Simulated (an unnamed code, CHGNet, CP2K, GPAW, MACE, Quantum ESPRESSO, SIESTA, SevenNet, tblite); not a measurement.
**Running BPO4 (I-4) (96 atoms) with tblite**

How do the settings of tblite change the result for BPO4 (I-4) (96 atoms)? A plane-wave run serves as the yardstick.

Calculated with tblite 0.8.0; the method is named at each step.

The database entry behind the starting cell is an old determination (1934), so it need not match the best structure at ambient conditions.

## (1) The structure

The cell holds 96 atoms: 16 B, 16 P and 64 O. Its edges and angles: a = 8.664 Å, b = 8.664 Å, c = 13.280 Å, α = 90.0°, β = 90.0°, γ = 90.0°. It derives from BPO4 (I-4), repeated 2×2×2. BPO4, space group I-4, structure from the Crystallography Open Database, 2 x 2 x 2 conventional cells; every coordinate displaced by a Gaussian of 0.01 Å. Then every atom was moved at random, 0.02 Å r.m.s. a Cartesian component.

The yardstick, on the same geometry:

```
method                                           : Kohn-Sham DFT, PBE, PAW, plane waves (unnamed code); cutoff 420 eV, Γ point, fermi-dirac smearing of 0.05 eV; PAW set soft_2
r.m.s. force component                           : 1.301 eV/Å
longest force                                    : 7.245 eV/Å
pressure                                         : 9.315 GPa
gap (highest filled to lowest empty level) : 7.163 eV
SCF cycles                                       : 8
time                                             : 6.8 s on 8 threads of Arm Neoverse V2, shared host
CPU time                                         : 48 s
```

## (2) GFN1-xTB

Method: GFN1-xTB tight binding, diagonalisation.

run.py

```python
import numpy as np
from ase.io import read
from tblite.ase import TBLite

atoms = read("structure.xyz")
atoms.calc = TBLite(method="GFN1-xTB", electronic_temperature=580, accuracy=1.0, max_iterations=250, mixer_damping=0.4, verbosity=1)
energy = atoms.get_potential_energy()
forces = atoms.get_forces()
print(f"energy {energy:.6f} eV")
print("forces (eV/A)")
for i, (a, f) in enumerate(zip(atoms, forces)):
    print(f"{i:4d} {a.symbol:2s} {f[0]:10.5f} {f[1]:10.5f} {f[2]:10.5f}")
stress = -atoms.get_stress(voigt=False) * 160.21766
print("stress (GPa, compression positive)")
for row in stress:
    print(" ".join(f"{x:10.4f}" for x in row))
print("charges (e)")
print(np.array2string(atoms.get_charges(), precision=4, suppress_small=True, max_line_width=110, threshold=100000))
```

structure.xyz

```xyz
96
Lattice="8.66400 0.00000 0.00000 0.00000 8.66400 0.00000 0.00000 0.00000 13.28000" Properties=species:S:1:pos:R:3 pbc="T T T"
B 0.01923 2.16141 1.67262
B 2.16635 8.63012 4.94547
P 8.65291 0.00182 13.25902
P 2.20854 2.15985 3.34696
O 0.55311 1.09860 0.86214
O 3.72708 3.22145 0.88073
O 1.10076 3.72283 5.74320
O 3.23973 0.58855 5.81930
O 2.79648 3.26217 4.19688
O 1.58439 1.00156 4.15983
O 3.30211 1.58413 2.48774
O 1.04462 2.81597 2.40434
B 0.00295 2.12840 8.28353
B 2.17657 0.01265 11.60194
P 8.65603 8.65326 6.63163
P 2.21201 2.20040 9.94752
O 0.57720 1.10509 7.46509
O 3.71088 3.18073 7.52724
O 1.13031 3.75541 12.37019
O 3.20837 0.62147 12.42649
O 2.80142 3.31103 10.77353
O 1.55337 1.03829 10.81696
O 3.31511 1.57052 9.11340
O 0.99731 2.74822 9.08259
B 8.65664 6.48717 1.68364
B 2.18619 4.32368 4.98093
P 8.64078 4.34846 13.27296
P 2.16834 6.49670 3.30486
O 0.57390 5.44220 0.85975
O 3.74909 7.56220 0.83186
O 1.08681 8.08689 5.81385
O 3.18125 4.93034 5.73683
O 2.76130 7.66946 4.19728
O 1.59452 5.41422 4.20617
O 3.29397 5.94203 2.48017
O 1.02339 7.11973 2.45189
B 0.00477 6.51619 8.29469
B 2.18610 4.36518 11.63076
P 0.00858 4.32845 6.63827
P 2.15205 6.47565 9.94778
O 0.60865 5.47218 7.49430
O 3.73141 7.55717 7.52259
O 1.08941 8.07935 12.40432
O 3.21764 4.91058 12.37908
O 2.76884 7.60491 10.83914
O 1.52980 5.34370 10.83143
O 3.28470 5.86778 9.12150
O 1.03448 7.09486 9.10742
B 4.34950 2.17657 1.67036
B 6.47911 8.66010 4.98279
P 4.34863 8.65490 13.27137
P 6.45988 2.19208 3.36210
O 4.94342 1.09478 0.88604
O 8.06731 3.23618 0.89401
O 5.45312 3.73210 5.78012
O 7.54790 0.61142 5.76644
[... 36 atom lines left out ...]
O 7.07771 7.64815 10.85042
O 5.87281 5.40270 10.84192
O 7.64962 5.89282 9.10317
O 5.36007 7.11505 9.08193
```

Run with:

```sh
> OMP_NUM_THREADS=1 python run.py > output.txt
```

The program printed:

```text
------------------------------------------------------------
  cycle        total energy    energy error   density error
------------------------------------------------------------
      1     -350.3015747813  -3.5196447E+02   1.0069624E+00
      2     -342.0675056474   8.2340691E+00   8.7890720E-01
      3     -341.7640859353   3.0341971E-01   6.2156491E-01
      4     -370.6634306191  -2.8899345E+01   1.1712335E-01
      5     -370.8654893267  -2.0205871E-01   3.3926010E-02
      6     -370.7360625824   1.2942674E-01   4.6527864E-02
      7     -370.8874285156  -1.5136593E-01   2.6613222E-02
      8     -370.9350092356  -4.7580720E-02   1.1409222E-02
      9     -370.9446776623  -9.6684267E-03   3.0779196E-03
     10     -370.9451225145  -4.4485217E-04   3.6289147E-04
     11     -370.9451136734   8.8411197E-06   4.4475304E-04
     12     -370.9451157030  -2.0296279E-06   4.2478521E-04
     13     -370.9451277698  -1.2066859E-05   4.1213332E-05
     14     -370.9451278547  -8.4878934E-08   1.0858894E-05
------------------------------------------------------------
energy -10093.931068 eV
forces (eV/A)
   0 B    -0.63511    0.25828   -0.21178
   1 B    -0.93717    1.11455    1.79787
   2 P    -1.31361   -0.38543    0.36874
   3 P    -2.83092    0.31141   -1.49012
   4 O     0.75822    0.35392   -0.30291
   5 O     0.30709    0.40266   -0.86333
   6 O     0.40748    0.03444    0.38265
   7 O    -4.21946    1.97635   -2.67055
   8 O     0.06581    0.54839   -0.20014
   9 O    -0.35061    1.50404   -0.85221
  10 O     0.20966   -0.80167   -0.10612
  11 O     2.66621   -1.12126    2.80452
  12 B     0.14014    0.50636    0.10201
  13 B    -0.30677    0.05424    0.20681
  14 P    -1.57484    1.13497    0.01810
  15 P    -2.71304   -1.15865   -0.06499
  16 O     0.62809    0.51656    0.27156
  17 O     0.21245    2.39739   -2.34181
  18 O    -1.57850   -0.44414    2.21831
  19 O     0.63228   -0.24651    0.66611
  20 O     0.06700    0.27115   -0.07443
  21 O     0.76378    1.42562   -1.41130
  22 O    -0.77766   -0.86138    0.69184
  23 O     2.79798   -0.11334    1.92845
[...]
88 O    -0.62681   -0.98209   -1.17638
  89 O    -1.11154   -0.30171    0.13983
  90 O    -0.08984   -0.62266    0.35870
  91 O    -0.83544    0.92667   -0.04526
  92 O     1.00717   -2.81825   -2.72594
  93 O     0.40871    0.74251   -1.24635
  94 O    -1.03355    0.02411    1.06030
  95 O     1.98200   -0.30181    1.87440
stress (GPa, compression positive)
   11.8464    -0.4993     0.2647
   -0.4993    11.3647     1.6355
    0.2647     1.6355    13.2875
charges (e)
[ 0.755   0.7614  0.5477  0.5453 -0.3185 -0.3176 -0.3337 -0.2935 -0.314  -0.3204 -0.3151 -0.3548  0.757
  0.7543  0.5497  0.5458 -0.3254 -0.3453 -0.3432 -0.3327 -0.3145 -0.3467 -0.3165 -0.3433  0.7582  0.7596
  0.5484  0.5473 -0.3281 -0.3323 -0.3248 -0.3095 -0.3313 -0.3161 -0.3078 -0.3206  0.76    0.7578  0.5483
  0.5466 -0.3365 -0.3389 -0.3235 -0.3418 -0.3347 -0.3317 -0.3235 -0.3192  0.7591  0.7574  0.5489  0.5466
 -0.3362 -0.3355 -0.3391 -0.3407 -0.3068 -0.3232 -0.3467 -0.3182  0.7592  0.7578  0.5475  0.5478 -0.3432
 -0.3215 -0.3171 -0.3327 -0.3237 -0.349  -0.3243 -0.3181  0.7617  0.758   0.5467  0.5473 -0.2977 -0.3501
 -0.3461 -0.3342 -0.3218 -0.3325 -0.3098 -0.3154  0.7568  0.7581  0.5451  0.5459 -0.3217 -0.3255 -0.3198
 -0.316  -0.3112 -0.3219 -0.3037 -0.3271]
```

Banners, paths, timers and routine set-up lines are dropped from the logs unmarked, and long logs keep their key lines alone; longer cuts are marked.

Numbers from this run, and their distance from the reference:

```yaml
r_m_s_force_component: 1.217 eV/Å
r_m_s_difference_of_force_components: 207.8 meV/Å
longest_difference_of_force_vectors: 864 meV/Å
force_difference_over_r_m_s_force: 15.98 %
slope_of_forces_against_the_reference_s: 0.9251
correlation_of_force_components: 0.9886
pressure: 12.17 GPa
pressure_difference: 2.851 GPa
```

Length of the force difference by element (eV/Å):

```csv
element,atoms,mean,most
B,16,0.16,0.33
O,64,0.37,0.59
P,16,0.38,0.86
```

A closer look about P63, which bears the longest force: 9 atoms, nearest first, numbered in the order of the input, with positions taken from that point.

```csv
atom,x,y,z,distance (Å),bonds,Mulliken charge (e),Fx,Fy,Fz (eV/Å)
P63,0.00,0.00,0.00,0.00,4,0.55,4.84,-2.11,3.60
O8,-1.05,0.56,-0.79,1.43,2,-0.29,-4.22,1.98,-2.67
O42,-0.56,-1.13,0.91,1.56,2,-0.34,-0.37,0.53,-1.20
O65,0.66,1.08,0.93,1.57,2,-0.34,-0.29,-1.23,-1.81
O79,1.16,-0.61,-0.86,1.57,2,-0.35,-1.50,-0.47,1.82
B2,-2.12,-0.06,-1.66,2.70,4,0.76,-0.94,1.11,1.80
B61,0.05,2.12,1.70,2.72,4,0.76,-0.20,-0.15,-0.76
B50,2.19,-0.03,-1.63,2.73,4,0.76,0.86,0.18,0.59
B85,0.03,-2.17,1.70,2.76,4,0.76,-0.18,-0.30,-0.06
```

Atoms are counted from 1 here, from 0 in the log.

Forces lie 16 % from the reference's.

## (3) IPEA1-xTB

Method: IPEA1-xTB tight binding, diagonalisation.

Changes to run.py since step 2:

```diff
@@ -5,3 +5,3 @@
 atoms = read("structure.xyz")
-atoms.calc = TBLite(method="GFN1-xTB", electronic_temperature=580, accuracy=1.0, max_iterations=250, mixer_damping=0.4, verbosity=1)
+atoms.calc = TBLite(method="IPEA1-xTB", electronic_temperature=580, accuracy=1.0, max_iterations=250, mixer_damping=0.4, verbosity=1)
 energy = atoms.get_potential_energy()
```

structure.xyz is that of step 2.

The program printed:

```text
------------------------------------------------------------
  cycle        total energy    energy error   density error
------------------------------------------------------------
      1     -363.4757603454  -3.6553130E+02   7.6537938E-01
      2     -357.7944368561   5.6813235E+00   6.3467050E-01
      3     -355.9316672345   1.8627696E+00   4.7407742E-01
      4     -375.6484414658  -1.9716774E+01   5.8992550E-02
      5     -375.8336489277  -1.8520746E-01   2.1172558E-02
      6     -375.8566115016  -2.2962574E-02   1.4670522E-02
[...]
11     -375.8716378415  -1.4737664E-06   3.6860426E-05
     12     -375.8716376598   1.8170948E-07   4.9267976E-05
     13     -375.8716379282  -2.6848153E-07   1.2225198E-05
------------------------------------------------------------
energy -10227.988235 eV
forces (eV/A)
   0 B    -0.85640    0.29583   -0.37058
   1 B    -0.99710    1.58725    2.52735
   2 P    -1.42059   -0.54375    0.42849
   3 P    -2.59767    0.16017   -1.23177
   4 O     0.77055    1.40846    0.38630
   5 O     0.29295   -0.69500   -0.27984
[...]
93 O     0.41432   -0.20195   -0.67787
  94 O    -0.07332    0.09586    0.44953
  95 O     1.05864   -0.23164    1.35379
stress (GPa, compression positive)
    9.0187    -0.4319     0.3334
   -0.4319     8.5093     1.7435
    0.3334     1.7435     8.8395
charges (e)
[ 0.2075  0.2169  0.4609  0.4631 -0.1684 -0.161  -0.1728 -0.1449 -0.1555 -0.168  -0.1628 -0.1864  0.2109
  0.2103  0.4628  0.4604 -0.1674 -0.1822 -0.1849 -0.1735 -0.1604 -0.1841 -0.1631 -0.1828  0.2141  0.2147
  0.4621  0.4661 -0.1707 -0.1723 -0.1667 -0.155  -0.1708 -0.1622 -0.1543 -0.1647  0.2162  0.2093  0.4603
  0.4634 -0.1748 -0.1772 -0.1684 -0.1817 -0.1753 -0.1705 -0.1657 -0.1627  0.2142  0.2081  0.462   0.4635
 -0.1758 -0.1757 -0.1773 -0.1779 -0.155  -0.1688 -0.1885 -0.1609  0.2098  0.2109  0.4626  0.4613 -0.1798
 -0.1701 -0.1625 -0.1743 -0.1691 -0.1851 -0.1716 -0.1649  0.2194  0.2124  0.4678  0.4654 -0.1463 -0.1843
 -0.1819 -0.1769 -0.1666 -0.1717 -0.1586 -0.1608  0.2116  0.2145  0.4629  0.4681 -0.1644 -0.1678 -0.163
 -0.16   -0.1592 -0.1618 -0.1514 -0.1706]
```

Compared with the plane-wave run:

```
r.m.s. force component                  : 1.167 eV/Å
r.m.s. difference of force components   : 550.8 meV/Å
longest difference of force vectors     : 1453 meV/Å
force difference over r.m.s. force      : 42.35 %
slope of forces against the reference's : 0.8129
correlation of force components         : 0.9059
pressure                                : 8.789 GPa
pressure difference                     : -0.5261 GPa
```

Against the first run (16 %), the force difference from the reference is 42 %.

## (4) Side by side

Differences are against the plane-wave reference, forces as r.m.s. over components; share is that over the reference's r.m.s. force, slope the least-squares factor from reference forces to these. Total energies of different programs have different zeros and aren't compared.

```csv
run,"Δ force, r.m.s. (meV/Å)",share (%),slope,Δ pressure (GPa),cores,CPU time,memory (GiB)
reference,-,-,-,-,8,48 s,1.3
tblite GFN1-xTB,208,16.0,0.925,2.85,1,-,-
tblite IPEA1-xTB,551,42.4,0.813,-0.526,1,-,-
```

CPU time is summed over cores on a shared host, where runs went side by side, so it is rough. Memory under MPI is the largest rank's times the ranks.

Mean charges by element (e), by run and scheme:

```csv
run,scheme,B,P,O
reference,Löwdin,+0.62,+2.25,-0.59
tblite GFN1-xTB,Mulliken,+0.76,+0.55,-0.33
tblite IPEA1-xTB,Mulliken,+0.21,+0.46,-0.17
```

The reference's Löwdin charges lack the electrons that the projection spills, 0.082 e an atom on average.

A second geometry, displaced anew (every atom was moved at random, 0.08 Å r.m.s. a Cartesian component), gives an energy difference that all programs can be tested on. The reference puts it at 372.7 meV/atom.

```csv
run,energy less the first geometry's (meV/atom),error (meV/atom),force share at the second geometry (%)
tblite GFN1-xTB,348.9,-23.7,8.05
tblite IPEA1-xTB,373.6,0.914,16.2
```

## (5) What came out

```
nearest in forces : tblite GFN1-xTB, 16 %
```

**Reading.** Tight binding differs by 16 % (tblite GFN1-xTB) to 42 % (tblite IPEA1-xTB); it is another model, with fitted parameters of its own, and the xTB methods hold dispersion. IPEA1-xTB was fitted to ionisation energies and electron affinities, not to forces or charges. Of the electronic-structure runs, tblite GFN1-xTB comes nearest, at 16 %; its pressure misses by +2.9 GPa. Charges hang on model, scheme and program or settings: among these rows the mean for P runs from +0.46 to +2.25 e. The energy difference between the two geometries, 373 meV/atom in the reference, is met best by tblite IPEA1-xTB (+0.914) and worst by tblite GFN1-xTB (-23.7). Periodic xTB results under one method name differ between programs and library versions. The published positions, changed by the recipe (random displacements or longer bonds to H), lie far from the minimum at this level of theory. The reference's pressure of 9.3 GPa belongs to a cell and atoms that aren't relaxed at this level. The electronic-structure runs sample only Γ, in a cell whose shortest periodic width is 9 Å.

[Also dropped from logs without a mark: logging warnings of Python, and SIESTA's first energy breakdown and zero terms.]

[Logs are printed without paths, hosts, clocks, repeated set-up lines and the standing remarks that a program may print on its own settings, such as how far it seeks lower states.]

[Hosts, paths, dates, database ids (printed as entryN), source tags and the programs' standing remarks are cut or masked in the printed files.]

[This study's Quantum ESPRESSO runs used version 7.5.]
